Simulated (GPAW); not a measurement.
Consider P on a C site in C.

```xyz
28
Lattice="6.1401 2.1270 0.0000 -4.9121 4.2540 0.0000 3.6841 -0.7090 6.6940" Properties=species:S:1:pos:R:3 pbc="T T T"
P     6.1402    2.1270    0.9930
C     7.3685    2.8356    5.0306
C    -1.2699    2.1549    1.7186
C     1.2383    2.1565    1.7568
C     0.0044    2.8338    5.0090
C     3.6838    0.7139    5.0090
C     2.4561    2.8360    5.0351
C    -2.4110    4.2763    1.7186
C    -0.0032    4.2038    1.7186
C     3.6534    2.1211    1.7568
C     2.4765    4.2304    1.7568
C     6.1396    0.7090    5.0306
C     4.9124    2.8365    5.0306
C     3.6800    4.9603    5.0090
C     2.4561    2.8360    1.8426
C     3.6837    3.5440    5.0270
C     1.2347    4.8239    1.6260
C    -2.4669    2.8632    1.7359
C     7.3669    1.4171    5.0273
C     6.1416    3.5443    5.0273
C    -1.2280    3.5450    5.0051
C     4.7884    2.8999    1.6260
C     1.3452    0.7843    1.6260
C    -0.0180    2.8130    1.7359
C    -1.1991    4.9589    1.7359
C     2.4554    1.4188    5.0270
C     1.2291    3.5452    5.0270
C     4.9120    1.4196    5.0273
```

Absorber: atom 1, with 3 C at 1.68 Å (pyramidal; the defect atom itself). Method: GPAW, LDA, excited-electron core hole (neutral cell), 28-atom cell with 6.5 Å between holes, 5×5×5 k points, dipole transitions, Gaussian full width 0.9 eV up to 4 eV, rising linearly to 3.5 eV at 25 eV.

The database entry behind the starting cell is an old determination (1942), so it need not match the best structure at ambient conditions.

Predict the near-edge structure at the P K edge.

Main maxima up to 21 eV above the zero (height): 3.9 eV (2.71), 6.1 eV (1.17) and 13.0 eV (1.41). A K edge sees empty p states on the absorber. The total-energy difference is 2131.81 eV. The functional leaves an error in such absolute values: in the free atom LDA prices this hole 8.5 eV below PBE (computed apart), and PBE is itself good to a few eV.

The P K spectrum (energy from the lowest empty level; intensity scaled to a mean of 1 over the first 20 eV):

| E (eV) | isotropic | ε ∥ x | ε ∥ z |
| --- | --- | --- | --- |
| -2.0 | 0.00 | 0.00 | 0.00 |
| -1.0 | 0.00 | 0.00 | 0.00 |
| 0.0 | 0.10 | 0.08 | 0.14 |
| 1.0 | 0.34 | 0.40 | 0.22 |
| 2.0 | 0.67 | 0.90 | 0.23 |
| 3.0 | 0.82 | 1.15 | 0.15 |
| 4.0 | 2.66 | 3.88 | 0.21 |
| 5.0 | 0.73 | 0.78 | 0.64 |
| 6.0 | 1.15 | 0.28 | 2.91 |
| 7.0 | 0.66 | 0.32 | 1.35 |
| 8.0 | 0.63 | 0.58 | 0.71 |
| 9.0 | 0.66 | 0.60 | 0.77 |
| 10.0 | 0.72 | 0.69 | 0.76 |
| 11.0 | 0.91 | 0.94 | 0.85 |
| 12.0 | 1.28 | 1.43 | 0.97 |
| 13.0 | 1.41 | 1.71 | 0.80 |
| 14.0 | 1.36 | 1.70 | 0.69 |
| 15.0 | 1.27 | 1.50 | 0.80 |
| 16.0 | 1.15 | 1.27 | 0.90 |
| 17.0 | 1.06 | 1.14 | 0.88 |
| 18.0 | 1.01 | 1.09 | 0.85 |
| 19.0 | 0.95 | 1.01 | 0.81 |
| 20.0 | 0.86 | 0.91 | 0.76 |
| 21.0 | 0.83 | 0.89 | 0.69 |
| 22.0 | 0.85 | 0.96 | 0.63 |

The hole lies in one spin channel, while the script sums the empty states of both and takes the lower zero; where the two channels are split, this blurs and shifts the curve. The cell shows no gap over 0.35 eV; the host's own band filling, the defect's levels or the functional may be the cause. The starting moments shrank to 0.00 μB or less, so this is hardly a magnetic state. In so small a cell the defects form an ordered array, and no site is far from one. The mesh is coarse (0.23 Å⁻¹ between points), so small maxima may be mesh ripples. Lifetime broadening is put in by hand, and intensities beyond about 20 eV depend on it and on the partial waves.

Measured cost of the runs behind these results (GPAW, LDA, spin-polarised, PC27, 28 atoms, cutoff 400 eV), all on 4 MPI ranks of Arm Neoverse V2, shared host:

| run | k-mesh | spectrum's k-mesh | empty bands | core hole | wall time |
| --- | --- | --- | --- | --- | --- |
| SCF | 3×3×3 | – | – | – | 1.7 min |
| core-level spectrum | 4×4×4 | 5×5×5 | 116 | XCH | 16 min |

[Banner, clock and machine lines of the logs are left out without a mark of their own.]

[Logs are printed without paths, hosts, clocks, repeated set-up lines and the standing remarks that a program may print on its own settings, such as how far it seeks lower states.]

[Hosts, paths, dates, database ids (printed as entryN), source tags and the programs' standing remarks are cut or masked in the printed files.]

[Lists of maxima count a maximum above −3 eV only where it reaches 4 % of the highest in the window and stands out from its surroundings by 2 % of it (1.5 % where it reaches 55 %); shoulders and weaker maxima are passed over, and of the rest the first, up to two pre-edge ones and the few strongest are named.]
